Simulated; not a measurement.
# Charge state −1 of S_i (8-fold void) in Li9S3N (Pm-3m), part 2 of 2

Aim: the structure, spin and electronic states of S_i (8-fold void) in Li9S3N (Pm-3m) with charge −1. The model is a cell of 104 host atoms with 1 S put in.

Plane-wave PAW DFT, PBEsol and LDA; relaxation and single points of a defect supercell at fixed charge in a uniform background.

So far: The structure; Relaxing the atoms, PBEsol.

## Step 3: Single point

Level of this step: plane-wave PAW DFT, PBEsol; single point of a charged defect supercell on the structure relaxed with PBEsol.

The relaxed structure is kept and the sampling changed to a 2×2×2 shifted mesh. This run also reports how far each state near the gap is spread, and the spin density at the nuclei.

The sampling is now a 2×2×2 shifted mesh.

The input, qm1_M1.point/input.yaml:

```yaml
crystal:
  checkpoint: "../qm1_M1.relax.run"
  host: checkpoint
total_charge: -1
basis:
  ecutwfc: 420
  xc_grid: 2
hamiltonian:
  xc: pbesol
kpoints:
  mp_grid: { grid: [2, 2, 2], shift: [0.5, 0.5, 0.5] }
magnetization:
  spin_polarized: true
  initial_magnetization: 1
  spin_locking: { lock_magnetization: hard }
scf:
  occupations: { method: fermi_dirac, width: 0.01 }
  max_iter: 100
output:
  forces: true
  eigenvalues: true
  charged_corrections:
    epsilon: 4.54
    static_epsilon: 11.18
    defect_position: [0.0, 0.0, 0.25]
  eigenstates: { localisation: true }
  populations: true
  efg: {}
checkpoint:
  read: "../qm1_M1.relax.run"
  write: "../qm1_M1.point.run"
  compress: false
  write_wavefunctions: false
  write_every: 100000
```

On the command line:

```
$ dft run input.yaml --threads 4 --pin off --max-ram 7536MiB --backend cpu --events-out ev --progress --plain --runs-dir out
```

Numbers of over 12 decimals in the logs are rounded to 6 here.

The log of the run:

```text
[...]
crystal.checkpoint: the structure is that of <dir>, a `relax` run, at its step 5: its result, under pbesol at a charge of -1 e; 105 atoms read, 0 with a starting moment; crystal.structure_sha256 for this input is
[...]
Crystal: 105 atoms, lattice volume = 1298.402 Å³
Basis set: ecut = 420 eV, 25413 PW (Γ), exchange–correlation on 150×150×150 points (8 copies of the dense FFT grid, shifted against one another)
Bands: 309, of which v1, the nominal top of the filled ones, is band 204 counted from 1 (203 counted from 0)
Symmetry: 1 space group operations
[...]
k-points: 4 of 8 (time reversal used)
[...]
Stability of the state it starts from, as read at its close in the collinear treatment: not read negative (Ritz values of 1 − χ₀K, real part plus size of imaginary part, from 1.1 to 1.2, by its mixing steps under no symmetry); [...]
Starting moments: Σ|m| = 1 μB on 105 of 105 sites; this step starts from the density that it was given
[...]
iter 1 solved again at ethr=2.82e-7 eV; its pass at ethr=3.10e-3 eV (dr2=1.15e-3 eV) is discarded
[...]
SCF iter   8: F=-39869.340445 eV  HF=-39869.340445 eV  |F-HF|=2.76e-10  |Δ(HF+E_count)|=   1.62e-9  Δρ=1.52e-7 (↑1.18e-7 ↓1.52e-7)  dr2=3.22e-10  dr2_m=1.41e-10  M=1.000 μB ∫|m|=1.125 μB  ethr=4.51e-12  ⟨swp⟩=3.0  Hψ=4236  notcnv=0
SCF 1 converged in 8 iterations: F = -39869.340445 eV  dr2 = 3.22e-10
[...]
SCF converged after 8 iterations
[...]
Magnetization: 1.0000 μB (204.0000 up, 203.0000 down)
Absolute magnetization: 1.1247 μB (∫|ρ↑−ρ↓|, with the PAW one-centre terms)
[...]
Per-site moments (μB) at R_I (Å): [(1.658770549159092e-5, 0.849469), (0.00159618, 0.898571), (3.0112804805872653e-5, 0.845551), [... 102 left out ...]
Free energy (F): -39869.340445 eV
[...]
Internal energy: -39869.340445 eV  (E = F + TS)
E sigma→0 (E₀):  -39869.340445 eV
Fermi energy:    4.828151 (↑ 5.626060, ↓ 4.817294) eV
[...]
--- Forces (eV/Å), atoms counted from 1 ---
  atom   1  Li    -0.00440139    -0.00594399    -0.00775607
  atom   2  Li    -0.00705805    -0.00817677     0.00023655
  [... 6 atoms left out ...]
  atom   9  Li     0.00079469     0.00212514     0.00600706
  [... 3 atoms left out ...]
  atom  13  N     -0.00738579    -0.00396411     0.00316837
  [... 16 atoms left out ...]
  atom  30  Li     0.00290765     0.00603130    -0.00466902
  [... 3 atoms left out ...]
  atom  34  Li    -0.00596245    -0.00397743     0.00571674
  [... 18 atoms left out ...]
  atom  53  Li     0.00009241    -0.00916115     0.00574358
  [... 3 atoms left out ...]
  atom  57  Li     0.00506328     0.00309471    -0.00511529
  [... 23 atoms left out ...]
  atom  81  Li     0.00898486     0.01000362    -0.00021146
  [... 2 atoms left out ...]
  atom  84  Li    -0.00415198    -0.00433790    -0.00587251
  [... 20 atoms left out ...]
  atom 105  S     -0.00072282     0.00077110    -0.00196842
  max |Σ_I F_I| component: 5.51e-6 eV/Å
--- PAW observables at the nuclei: V_zz in 10²¹ V/m², potentials from the cell's mean, atoms counted from 1 ---
  [... 2 lines on atoms farther from the defect left out ...]
  atom   2  Li V_zz =    +0.175065   η = 0.3847   by run symmetry: allowed
            electrostatic potential = -166.073027 V   contact ρ = 93.063139 e/Å³   contact ρ_s (e/Å³): all electrons -0.015491, valence -0.015013
  [... 12 lines on atoms farther from the defect left out ...]
  atom   9  Li V_zz =    +0.175831   η = 0.3642   by run symmetry: allowed
[...]
atom  13  N  V_zz =    +2.843467   η = 0.0162   by run symmetry: allowed
[...]
atom  30  Li V_zz =    +0.170935   η = 0.3713   by run symmetry: allowed
[...]
atom  34  Li V_zz =    +0.171521   η = 0.3704   by run symmetry: allowed
[...]
atom  53  Li V_zz =    +0.170589   η = 0.3721   by run symmetry: allowed
[...]
atom  57  Li V_zz =    +0.170884   η = 0.3698   by run symmetry: allowed
[...]
atom  81  Li V_zz =    +0.175187   η = 0.3848   by run symmetry: allowed
[...]
atom  84  Li V_zz =    +0.175740   η = 0.3645   by run symmetry: allowed
[...]
atom 105  S  V_zz =   +12.894493   η = 0.0029   by run symmetry: allowed
[...]
--- Charged-cell corrections in eV (Makov–Payne, q = -1.000 e, ε = 4.540 of the electrons, 11.180 with the ions) ---
[...]
E_corr1          = +0.412447  (monopole, q²α_M/2εL)
  F Makov-Payne    = n/a  (the rows are of the electrons' constant alone; dft place-levels tells what screens the charge)
[...]
--- Band table (eV; the first three rows and the last of 8) ---
[...]
[... further k-points left out ...]
--- Löwdin populations: 105 sites ---
  site symbol       q [e]    m [muB]
     0     Li      2.3633     0.0001
     1     Li      2.3521    -0.0031
  [... 6 atoms left out ...]
     8     Li      2.3521    -0.0031
  [... 3 atoms left out ...]
    12      N      6.5243     0.3268
  [... 16 atoms left out ...]
    29     Li      2.3525    -0.0031
  [... 3 atoms left out ...]
    33     Li      2.3525    -0.0031
  [... 18 atoms left out ...]
    52     Li      2.3525    -0.0031
  [... 3 atoms left out ...]
    56     Li      2.3525    -0.0031
  [... 23 atoms left out ...]
    80     Li      2.3521    -0.0031
  [... 2 atoms left out ...]
    83     Li      2.3521    -0.0031
  [... 20 atoms left out ...]
   104      S      7.0462     0.3121
  spilling = 0.016120 (of n_electrons = 407.000000)
```

Elapsed: 5.7 min, on 4 threads of Arm Neoverse V2, shared host; peak memory 5.1 GiB; 22 min of CPU time.

Reading the cycles: dr2 is the Hartree energy of the density residual (eV), the measure of convergence; HF is the Harris–Foulkes estimate of the energy, which meets the free energy F at convergence.

Under PBEsol at a 2×2×2 shifted mesh the largest force component on this structure is 0.01 eV/Å.

States next to the filling edge at the first k-point, on the run's own zero (eigenstates.tsv). The participation number counts the atoms that a state is spread over, of 105; bands count from 0.

| spin | band | energy (eV) | occupation | participation | largest share on | share |
| --- | --- | --- | --- | --- | --- | --- |
| down | 197 | 3.654 | 1.00 | 13.9 | N65 | 0.13 |
| down | 198 | 3.687 | 1.00 | 23.6 | N13 | 0.08 |
| down | 199 | 3.720 | 1.00 | 21.0 | N78 | 0.10 |
| down | 200 | 3.787 | 1.00 | 10.4 | N13 | 0.21 |
| down | 201 | 4.450 | 1.00 | 7.2 | S105 | 0.33 |
| down | 202 | 4.505 | 1.00 | 7.2 | S105 | 0.33 |
| down | 203 | 5.130 | 0.00 | 6.4 | N26 | 0.23 |
| down | 204 | 6.725 | 0.00 | 91.6 | Li44 | 0.01 |
| down | 205 | 6.967 | 0.00 | 96.5 | Li19 | 0.01 |
| down | 206 | 7.215 | 0.00 | 63.3 | Li7 | 0.04 |
| down | 207 | 7.634 | 0.00 | 97.1 | Li54 | 0.02 |
| up | 198 | 3.644 | 1.00 | 12.5 | N65 | 0.14 |
| up | 199 | 3.705 | 1.00 | 21.1 | N65 | 0.10 |
| up | 200 | 3.708 | 1.00 | 17.9 | N78 | 0.11 |
| up | 201 | 4.379 | 1.00 | 7.7 | S105 | 0.32 |
| up | 202 | 4.441 | 1.00 | 7.6 | S105 | 0.32 |
| up | 203 | 4.526 | 1.00 | 6.4 | S105 | 0.24 |
| up | 204 | 6.727 | 0.00 | 91.5 | Li44 | 0.01 |
| up | 205 | 6.950 | 0.00 | 95.5 | Li19 | 0.02 |
| up | 206 | 7.204 | 0.00 | 62.4 | Li20 | 0.04 |
| up | 207 | 7.617 | 0.00 | 97.4 | Li54 | 0.01 |
| up | 208 | 7.646 | 0.00 | 97.2 | Li15 | 0.02 |

Under PBEsol at the first k-point of a 2×2×2 shifted mesh, the highest filled state is spin up, spread over 6 of 105 atoms, and the lowest empty one, 0.60 eV above it, is spin down, spread over 6 of 105 atoms.

Valence electrons by atom (Löwdin), nearest atoms first, with the excess over far atoms of the same element, which can also hold differences between inequivalent host sites (the log counts sites from 0):

| atom | distance from the centre (Å) | electrons | excess |
| --- | --- | --- | --- |
| S105 | 0.01 | 7.046 | -0.049 |
| Li84 | 2.27 | 2.352 | -0.012 |
| Li30 | 2.27 | 2.353 | -0.012 |
| Li57 | 2.27 | 2.353 | -0.012 |
| Li2 | 2.27 | 2.352 | -0.012 |
| Li34 | 2.28 | 2.352 | -0.012 |
| Li9 | 2.28 | 2.352 | -0.012 |
| Li53 | 2.28 | 2.353 | -0.012 |

The largest moments in the atoms' spheres: N26 0.24, N13 0.24, S105 0.19, S77 0.00, S50 0.00, S25 0.00 μB.

Isotropic hyperfine couplings from the contact spin densities (Fermi contact term with core polarisation, no dipolar part), the largest:

| atom | isotope | distance from the centre (Å) | contact spin density (e/Å³) | A (MHz) |
| --- | --- | --- | --- | --- |
| N26 | 14N | 2.85 | 0.444 | 21.2 |
| N13 | 14N | 2.84 | 0.439 | 21.0 |
| S105 | 33S | 0.01 | 0.103 | 5.3 |
| Li97 | 7Li | 4.28 | 0.0187 | 4.8 |
| Li22 | 7Li | 4.27 | 0.0186 | 4.8 |
| Li15 | 7Li | 4.28 | 0.0184 | 4.7 |
| Li43 | 7Li | 4.27 | 0.0184 | 4.7 |
| Li47 | 7Li | 4.26 | 0.0183 | 4.7 |
| Li94 | 7Li | 4.27 | 0.0183 | 4.7 |
| Li70 | 7Li | 4.27 | 0.0182 | 4.7 |

## Step 4: Single point on the relaxed structure, LDA

LDA on the same structure is run to see how far the result rests on the functional, though not on the errors that semilocal functionals share; the sampling changes too, to one point at (¼, ¼, ¼), so differences hold both changes.

The sampling is now one point at (¼, ¼, ¼).

The input, qm1_M1.lda/input.yaml:

```yaml
crystal:
  checkpoint: "../qm1_M1.relax.run"
  host: checkpoint
total_charge: -1
basis:
  ecutwfc: 420
  xc_grid: 2
hamiltonian:
  xc: lda
kpoints:
  mp_grid: { grid: [1, 1, 1], shift: [0.25, 0.25, 0.25] }
magnetization:
  spin_polarized: true
  initial_magnetization: 1
  spin_locking: { lock_magnetization: hard }
scf:
  occupations: { method: fermi_dirac, width: 0.01 }
  max_iter: 100
output:
  forces: true
  eigenvalues: true
  charged_corrections:
    epsilon: 4.54
    static_epsilon: 11.18
    defect_position: [0.0, 0.0, 0.25]
checkpoint:
  write: "../qm1_M1.lda.run"
  compress: false
  write_wavefunctions: false
  write_every: 100000
```

The log of the run:

```text
[...]
Crystal: 105 atoms, lattice volume = 1298.402 Å³
Basis set: ecut = 420 eV, 25413 PW (Γ), exchange–correlation on 150×150×150 points (8 copies of the dense FFT grid, shifted against one another)
Bands: 309, of which v1, the nominal top of the filled ones, is band 204 counted from 1 (203 counted from 0)
Symmetry: 1 space group operations
[...]
k-points: 1
[...]
Starting moments: Σ|m| = 1 μB on 3 of 105 sites
[...]
SCF iter   1: F=—  HF=-39371.427983 eV  |F-HF|=—  |Δ(HF+E_count)|=         —  Δρ=2.13e-2 (↑1.89e-2 ↓2.13e-2)  dr2=4.99e1  dr2_m=1.35e-1  M=1.000 μB ∫|m|=1.180 μB  β_m=0.30  ethr=3.10e-3  ⟨swp⟩=6.0  Hψ=2626  notcnv=0  defer=161
[...]
--- Forces (eV/Å), atoms counted from 1 ---
  atom   1  Li     0.01701937    -0.03723767     0.00844289
  atom   2  Li    -0.04145425    -0.04246080    -0.00247539
  [... 6 atoms left out ...]
  atom   9  Li    -0.04643747    -0.04534288     0.00008740
  [... 3 atoms left out ...]
  atom  13  N     -0.00014551     0.00306544    -0.02893567
  [... 16 atoms left out ...]
  atom  30  Li    -0.04282952     0.04198233     0.00049250
  [... 3 atoms left out ...]
  atom  34  Li    -0.04210443     0.04164867     0.00049208
  [... 18 atoms left out ...]
  atom  53  Li     0.04600822    -0.04496728     0.00025764
  [... 3 atoms left out ...]
  atom  57  Li     0.04104166    -0.04273530     0.00037627
  [... 23 atoms left out ...]
  atom  81  Li     0.04308290     0.04459323     0.00252853
  [... 2 atoms left out ...]
  atom  84  Li     0.04331965     0.04301298     0.00005208
  [... 20 atoms left out ...]
  atom 105  S     -0.00061358     0.00098534    -0.00190852
  max |Σ_I F_I| component: 1.65e-6 eV/Å
[...]
E_corr1          = +0.412447  (monopole, q²α_M/2εL)
[...]
--- Band table (eV) ---
[...]
[key lines of the parts left out:]
SCF converged after 13 iterations
Magnetization: 1.0000 μB (204.0000 up, 203.0000 down)
Free energy (F): -39357.902594 eV
Fermi energy:    4.631111 (↑ 5.462848, ↓ 4.613511) eV
```

The job ended after 74 s (4 threads; peak memory 3.8 GiB).

Under LDA at one point at (¼, ¼, ¼) the largest force component on this structure is 0.05 eV/Å. Filled and empty levels lie 0.50 eV apart, against 0.61 eV under PBEsol at the same k-points.

The largest moments in the atoms' spheres: N26 0.24, N13 0.23, S105 0.20, S77 0.00, S25 0.00, S50 0.00 μB.

From the caveats of place-levels on the PBEsol run of this state at a 2×2×2 shifted mesh, each cut to its opening words:

- charge −1 (1 μB): it parts from the run at its places by a charge that spreads by about 2.6 Å along one vector (1.9 Å or more is wide), by its potential at epsilon 4.54, taken [...]
- charge −1 (1 μB): its alignment with the host at atomic sites is doubtful: the mean over the far sites moves by +0.0519 eV from their farther parts to their nearer, more than [...]
- charge −1 (1 μB): 2 of its atoms bear a moment where their sites in the host bear none, a quarter or more of an element's: the host was run without spin, so run it with spin

## Step 5: What came out

* charge: −1
* total moment: 1.00 μB, locked in the input
* energy gained in the first finished relaxation of this state as set up: 2.51 eV, from the start as set up
* largest displacement from the places given at the start (PBEsol): 0.32 Å
* neighbours of S105 (PBEsol): Li 2.27, Li 2.27, Li 2.27, Li 2.28, Li 2.28, Li 2.28, Li 2.28, Li 2.28 Å
* highest filled state at the first k-point: spin up, spread over 6 of 105 atoms
* lowest empty state at the first k-point: 0.60 eV above it, spin down, spread over 6 of 105 atoms
* largest moment in an atom's sphere: 0.24 μB on N26; 1 other comes within a tenth of that
* largest contact hyperfine coupling: 21 MHz (14N, N26)
* largest moment in an atom's sphere: 0.24 μB on N26; 1 other comes within a tenth of that

At charge −1 the cell relaxes by 2.51 eV from its start (a figure that depends in part on that start) in its first finished relaxation; after the last one (PBEsol) atoms stand up to 0.32 Å from the places given at the start; at the first k-point the highest filled state is spread over 6 of 105 atoms and the lowest empty one lies 0.60 eV above it. place-levels (PBEsol) holds charge −1 at 1 μB, and puts (0/−1) at 2.78 eV (no change of the lowest state) and (−1/−2) at 1.38 eV (no change of the lowest state) above the valence top, with a gap of 2.37 eV. The energy fell by 2.505 eV from the randomly displaced start; against the sites as typed, S12 ends farthest off, by 0.32 Å, once the mean shift is taken out. Against a neutral run at the same places, place-levels reads the difference in charge as wide (2.56 Å where it is widest against the cell, wide from 1.89 Å); the carrier so read can be that of either run. Keep in mind: PBEsol makes the gap too small and tends to spread out bound carriers.

[Logs are printed without paths, hosts, clocks, repeated set-up lines and the standing remarks that a program may print on its own settings, such as how far it seeks lower states.]

[Hosts, paths, dates, database ids (printed as entryN), source tags and the programs' standing remarks are cut or masked in the printed files.]

[A defect's name tells the site on which it was built; relaxed atoms can leave that site.]

[For some hosts the program warned that the k-mesh of the response run may be too coarse for force constants and the static dielectric constant; such warnings are not shown here.]
